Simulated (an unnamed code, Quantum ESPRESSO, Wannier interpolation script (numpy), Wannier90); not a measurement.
## Ni: anisotropy of the anomalous Hall effect

The moments of Ni are set along different axes. Does the Hall vector follow them, and does its size change?

Program: the unnamed code. Level of theory: PBE, plane waves, spinors with spin–orbit coupling; Wannier interpolation. Results are calculated unless marked as measured.

**What experiment says.** Anomalous Hall conductivity: -646 S/cm (counted along the magnetisation); bulk nickel, as quoted in X. Wang, D. Vanderbilt, J. R. Yates and I. Souza, arXiv:0708.0858 (2007), Table II.

This is a report of a sequence of runs, with most program output left out.

### Step 1. Set-up

Symmetry: Fm-3m, No. 225, cubic system. The conventional cell has a = 3.524 Å, b = 3.524 Å, c = 3.524 Å, α = 90.00°, β = 90.00°, γ = 90.00°. Ni has 12 Ni at 2.49 Å nearest.

The cell is taken from the Crystallography Open Database. 

### Step 2. The state with spin–orbit coupling, the unnamed code

Without spin–orbit coupling the anomalous Hall conductivity of a collinear magnet vanishes, so the run uses two-component states. It also sets the energy scale for the windows of the Wannier step. With the coupling on, the direction of the moments lowers the symmetry and decides which components may be finite. A path through the zone is solved too, as a test for the model.

Starting order: parallel moments, majority spin along (0.00, 0.00, 1.00).

The input, input.yaml:

```yaml
crystal:
  lattice:
    - [0.0, 1.761935, 1.761935]
    - [1.761935, 0.0, 1.761935]
    - [1.761935, 1.761935, 0.0]
  atoms:
    - { symbol: Ni, position: [0.0, 0.0, 0.0], spin: 1.0, spin_axis: [0.0, 0.0, 1.0] }
kpoints:
  mp_grid: { grid: [10, 10, 10] }
  band_path:
    path:
      - [0.0, 0.0, 0.0]
      - [0.5, 0.0, 0.5]
      - [0.625, 0.25, 0.625]
      - [0.375, 0.375, 0.75]
      - [0.0, 0.0, 0.0]
      - [0.5, 0.5, 0.5]
    npoints: 15
scf:
  occupations: { method: fermi_dirac, width: 0.05 }
  n_extra_bands: 10
  max_iter: 120
hamiltonian:
  xc: pbe
  pseudopotentials: { kind: nc_fr }
magnetization:
  noncollinear: true
  spin_orbit: true
basis:
  ecutwfc: 1070.0
output:
  write_bands: true
  eigenvalues: true
checkpoint:
  write: ck
```

Launch:

```bash
$ dft run input.yaml --threads 2 --pin off --max-ram 6144MiB --backend cpu --events-out ev --progress --plain --runs-dir out
```

Elapsed: 23 s, on 2 threads of Arm Neoverse V2, shared host; peak memory 0.39 GiB.

Numbers from this step:

- Fermi energy: 18.50 eV
- magnetization: 0.7236 μB

The run ends ferromagnetic, in the typed pattern.

The cutoff lies under the one recommended for these potentials, to save time; total energies need not be converged at it.

### Step 3. The Wannier set

The dense sums are done on a tight-binding model made from this coarse mesh. The frozen window covers the Fermi energy, where the model has to be best; the outer window reaches high to give the trial orbitals states to project on.

Trial orbitals: Ni 4s, Ni 4p and Ni 3d (18 spinor functions). The windows are counted from the Fermi energy of the run before: outer to 48.0 eV above it, frozen to 3.0 eV.

input.yaml, the sections that differ from step 2:

```yaml
kpoints:
  mp_grid: { grid: [10, 10, 10] }
checkpoint:
  read: ck
  post_process_only: true
output:
  wannier:
    kmesh: [7, 7, 7]
    projections:
      - { species: Ni, l: s, shell: 4 }
      - { species: Ni, l: p, shell: 4 }
      - { species: Ni, l: d, shell: 3 }
    seedname: w
    disentanglement:
      window: [9.21, 66.5]
      frozen_window: [9.21, 21.5]
      conv_tol: 1.0e-07
      mix: 1.0
    minimise: true
    conv_tol: 1.0e-05
    max_iter: 1500
    write_tb: true
    ahc: { kmesh: [21, 21, 21], sigma_tolerance_s_per_cm: 10.0 }
# crystal, scf, hamiltonian, magnetization, basis: as in step 2
```

Wall time 2.7 min (2 threads); peak memory 1 GiB.

This step gave:

| Item | Value |
| --- | --- |
| gauge-invariant spread | 9.517 Å² |
| total spread | 12.21 Å² |
| line searches of the spread | 48 |
| subspace iterations | 41 |
| mean miss of frozen states between mesh points | 0.007136 eV |

The run warns that some states missed the solver's threshold; the test on the path below shows whether that reached the model.

### Step 4. Interpolation on dense meshes

The Berry curvature peaks sharply where spin–orbit coupling splits states near the Fermi energy, so the sum is repeated on finer meshes, and a temperature smooths the occupation step.

A script picks the subspace from the projections, lowers the spread by a short descent, and takes spin and orbital operators from the orthonormalised projections. Pairs of states closer than 0.02 eV are damped in the spin and orbital sums (the key broadening serves the optics alone). Meshes are rounded to multiples of the Wannier mesh, and the results are averaged over the point group, which imposes its zeros and equalities. The tops of the windows are set anew from the energies on the Wannier mesh. The key l_leaves_out drops the listed p shells from the orbital operator. Vectors are given as (σ_yz, σ_zx, σ_xy). The axis is that of the majority spin, which the programs print as a positive magnetization (up less down electrons); the magnetic moment of electrons points against their spin, so papers that count along it give the other sign.

The input, berry.in:

```
seed = w
model = projections
fermi_energy = 18.50460
temperature = 100
threads = 2
electrons = 10
moments = 0.000 0.000 0.737
meshes = 35 35 35  70 70 70  105 105 105
reduce_mesh = true
outer_window = 9.21 59.97
frozen_window = 9.21 21.50
subspace_iterations = 15
spread_steps = 150
start = atomic
l_leaves_out = 2  # p shells of the metals
broadening = 0.1
plane = -0.5 -0.5 -0.0  1 0 0  0 1 0
plane_points = 61
node_window = 0.2
node_mesh = 14
tight_binding_limit = true
bands_file = bands.tsv
path = 0 0 0  0.5 0 0.5  0.625 0.25 0.625  0.375 0.375 0.75  0 0 0  0.5 0.5 0.5
check_window = 1.5
```

Launch:

```bash
$ python berry.py berry.in
```

Run time: 66 s. Hardware: 2 threads; peak memory 0.49 GiB.

The model follows the run's bands within 1.5 eV of the Fermi energy to 12 meV r.m.s. and 102 meV at worst, inside the 50 and 400 meV that were set as limits.

On the meshes from coarse to fine the Hall conductivity along the spin axis at 100 K reads 2406, 2797 and 2347 S/cm. The last step changes it by about 19 %, so the sum is not converged.

On the meshes from coarse to fine the spin Hall component z:xy at 100 K reads 1386, 1533 and 1360 (hbar/e) S/cm. The last step changes it by about 13 %, so the sum is not converged.

T = 100 K, mesh [105, 105, 105]. Table of anomalous Hall conductivity, xy by shift of the Fermi energy, zero at the neutral filling:

```tsv
shift of the Fermi energy (eV)	anomalous Hall conductivity, xy (S/cm)
-1.50	-1350
-1.40	-417
-1.30	-581
-1.20	-876
-1.10	-1250
-1.00	-1768
-0.90	-2380
-0.80	-2764
-0.65	-1380
-0.55	-552
-0.45	-248
-0.35	-87.9
-0.25	219
-0.15	760
-0.05	2441
0.00	2348
0.05	1916
0.15	1356
0.25	1042
0.35	637
0.45	321
0.55	239
0.65	187
0.80	138
0.90	115
1.00	97.5
1.10	83.8
1.20	72.8
1.30	63.7
1.40	56.3
1.50	50.1
```

T = 100 K, mesh [105, 105, 105]. Spin Hall conductivity, z:xy against shift of the Fermi energy, zero at the neutral filling:

```tsv
shift of the Fermi energy (eV)	spin Hall conductivity, z:xy ((hbar/e) S/cm)
-1.50	-596
-1.40	-677
-1.35	-493
-1.25	-263
-1.20	-221
-1.10	-169
-1.00	185
-0.95	590
-0.85	1438
-0.75	1038
-0.70	502
-0.60	255
-0.55	242
-0.45	258
-0.35	303
-0.30	344
-0.20	504
-0.10	879
-0.05	1307
0.00	1360
0.05	1181
0.10	1009
0.20	879
0.30	551
0.35	441
0.45	269
0.55	218
0.60	200
0.70	170
0.75	158
0.85	139
0.95	123
1.00	116
1.10	105
1.20	94.9
1.25	90.5
1.35	82.7
1.40	79.2
1.50	72.8
```

### Step 5. Self-consistent run, the unnamed code

The moments are set along another axis, and the chain is run anew.

Starting order: parallel moments, majority spin along (0.58, 0.58, 0.58).

input.yaml, the sections that differ from step 3:

```yaml
crystal:
  lattice:
    - [0.0, 1.761935, 1.761935]
    - [1.761935, 0.0, 1.761935]
    - [1.761935, 1.761935, 0.0]
  atoms:
    - { symbol: Ni, position: [0.0, 0.0, 0.0], spin: 1.0, spin_axis: [0.57735027, 0.57735027, 0.57735027] }
kpoints:
  mp_grid: { grid: [10, 10, 10] }
  band_path:
    path:
      - [0.0, 0.0, 0.0]
      - [0.5, 0.0, 0.5]
      - [0.625, 0.25, 0.625]
      - [0.375, 0.375, 0.75]
      - [0.0, 0.0, 0.0]
      - [0.5, 0.5, 0.5]
    npoints: 15
output:
  write_bands: true
  eigenvalues: true
checkpoint:
  write: ck
# scf, hamiltonian, magnetization, basis: as in step 3
```

Launch:

```bash
$ dft run input.yaml --threads 2 --pin off --max-ram 6144MiB --backend cpu --events-out ev --progress --plain --runs-dir out
```

Run time: 25 s. Hardware: 2 threads; peak memory 0.41 GiB.

This step gave:

| Item | Value |
| --- | --- |
| Fermi energy | 18.50 eV |
| magnetization | 0.7237 μB |

The run ends ferromagnetic, in the typed pattern.

### Step 6. Wannier functions

The Wannier step is made anew for this run.

Trial orbitals: Ni 4s, Ni 4p and Ni 3d (18 spinor functions). The windows are counted from the Fermi energy of the run before: outer to 48.0 eV above it, frozen to 3.0 eV.

input.yaml, the sections that differ from step 5:

```yaml
kpoints:
  mp_grid: { grid: [10, 10, 10] }
checkpoint:
  read: ck
  post_process_only: true
output:
  wannier:
    kmesh: [7, 7, 7]
    projections:
      - { species: Ni, l: s, shell: 4 }
      - { species: Ni, l: p, shell: 4 }
      - { species: Ni, l: d, shell: 3 }
    seedname: w
    disentanglement:
      window: [9.21, 66.5]
      frozen_window: [9.21, 21.5]
      conv_tol: 1.0e-07
      mix: 1.0
    minimise: true
    conv_tol: 1.0e-05
    max_iter: 1500
    write_tb: true
    ahc: { kmesh: [21, 21, 21], sigma_tolerance_s_per_cm: 25.0 }
# crystal, scf, hamiltonian, magnetization, basis: as in step 5
```

It took 1.8 min on 2 threads; peak memory 1 GiB; 3.5 min of CPU time.

Numbers from this step:

```yaml
gauge_invariant_spread: 9.513 Å²
total_spread: 12.21 Å²
line_searches_of_the_spread: 50
subspace_iterations: 41
mean_miss_of_frozen_states_between_mesh_points: 0.007138 eV
```

The run warns that some states missed the solver's threshold; the test on the path below shows whether that reached the model.

### Step 7. Interpolation on dense meshes

The script again builds its own model from the overlaps and sums it.

berry.in, as its differences from that of step 4:

```diff
@@ -6,3 +6,3 @@
 electrons = 10
-moments = 0.000 0.000 0.737
+moments = 0.426 0.426 0.426
 meshes = 35 35 35  70 70 70  105 105 105
@@ -15,4 +15,4 @@
 l_leaves_out = 2  # p shells of the metals
-broadening = 0.1
-plane = -0.5 -0.5 -0.0  1 0 0  0 1 0
+broadening = 0.05
+plane = -0.0 -0.5 -0.5  0 1 0  0 0 1
 plane_points = 61
```

Launch:

```bash
$ python berry.py berry.in
```

It took 73 s on 2 threads; peak memory 0.49 GiB; 2.2 min of CPU time.

The model follows the run's bands within 1.5 eV of the Fermi energy to 12 meV r.m.s. and 102 meV at worst, inside the 50 and 400 meV that were set as limits.

On the meshes from coarse to fine the Hall conductivity along the spin axis at 100 K reads 2322, 2696 and 2184 S/cm. The last step changes it by about 23 %, so the sum is not converged.

T = 100 K, mesh [105, 105, 105]. The anomalous Hall conductivity, yz = zx = xy by shift of the Fermi energy, zero at the neutral filling:

shift of the Fermi energy (eV), anomalous Hall conductivity, yz = zx = xy (S/cm) and a bar from the least value:
```
    -1.50       -271 #############
    -1.40       -132 ###############
    -1.30       -323 #############
    -1.20       -435 ############
    -1.10       -830 ########
    -1.00      -1101 #####
    -0.90      -1330 ###
    -0.80      -1644 
    -0.65       -744 #########
    -0.55       -304 #############
    -0.45       -151 ###############
    -0.35         -2 ################
    -0.25        200 ##################
    -0.15        571 ######################
    -0.05       1425 ##############################
     0.00       1261 ############################
     0.05       1057 ##########################
     0.15        840 ########################
     0.25        635 ######################
     0.35        433 ####################
     0.45        184 ##################
     0.55        137 #################
     0.65        108 #################
     0.80         79 #################
     0.90         66 #################
     1.00         56 #################
     1.10         48 #################
     1.20         42 ################
     1.30         37 ################
     1.40         32 ################
     1.50         29 ################
```

### Step 8. Side by side

```tsv
run	Hall conductivity along the spin axis (S/cm)	miss along the path near the Fermi energy, r.m.s. (eV)	Hall vector (S/cm)	core-minutes
spin along (0.00, 0.00, 1.00)	2348	0.0125	(0, 0, 2348)	8.4
spin along (0.58, 0.58, 0.58)	2184	0.0123	(1261, 1261, 1261)	6.8
```

### Step 9. What came out

```json
{"Hall conductivity along the spin axis, spin along (0.00, 0.00, 1.00)": "2348 S/cm, in doubt", "Hall conductivity along the spin axis, spin along (0.58, 0.58, 0.58)": "2184 S/cm, in doubt"}
```

In words: The part along the spin axis is 2348 and 2184 S/cm for the axes in turn; the spread, 164, is no larger than the last mesh step of the sums (512), so no anisotropy is resolved. In doubt for spin along (0.00, 0.00, 1.00): the Hall value (not converged in the mesh) and the spin Hall value (not converged in the mesh). In doubt for spin along (0.58, 0.58, 0.58): the Hall value (not converged in the mesh). The free energies of the axes agree within 0.05 meV a cell, too close to name an easy axis. Only the intrinsic part is computed; wherever there are carriers, scattering adds side-jump and skew parts of either sign. The typed magnetic state was kept.

Computed beside measured (counted along the magnetisation):

```tsv
run	computed (S/cm)	measured	ratio
spin along (0.00, 0.00, 1.00)	-2348	-646	3.63
spin along (0.58, 0.58, 0.58)	-2184	-646	3.38
```

How well it matches: The last run gives 3.38 of the measured value, a clear miss. The cited paper computes -2203 S/cm itself, close to the value here, so the miss is not peculiar to this run. The direction of the moments in the measurement isn't matched here. Measured values hold side-jump and skew-scattering parts, disorder and temperature, and differ between samples; the intrinsic part is sensitive to where the functional puts states near the Fermi energy.

[Logs and program files are shortened in this print: banners, set-up blocks, solver, clock and traceback lines can be left out without a mark of their own.]

[Logs are printed without paths, hosts, clocks, repeated set-up lines and the standing remarks that a program may print on its own settings, such as how far it seeks lower states.]

[Hosts, paths, dates, database ids (printed as entryN), source tags and the programs' standing remarks are cut or masked in the printed files.]

[Where a cell is said to come from a database of computed structures, the database is the Materials Project.]

[Lattice constants of own cells that a recipe calls measured were typed without a cited source.]

[This study's Quantum ESPRESSO runs used version 7.5.]
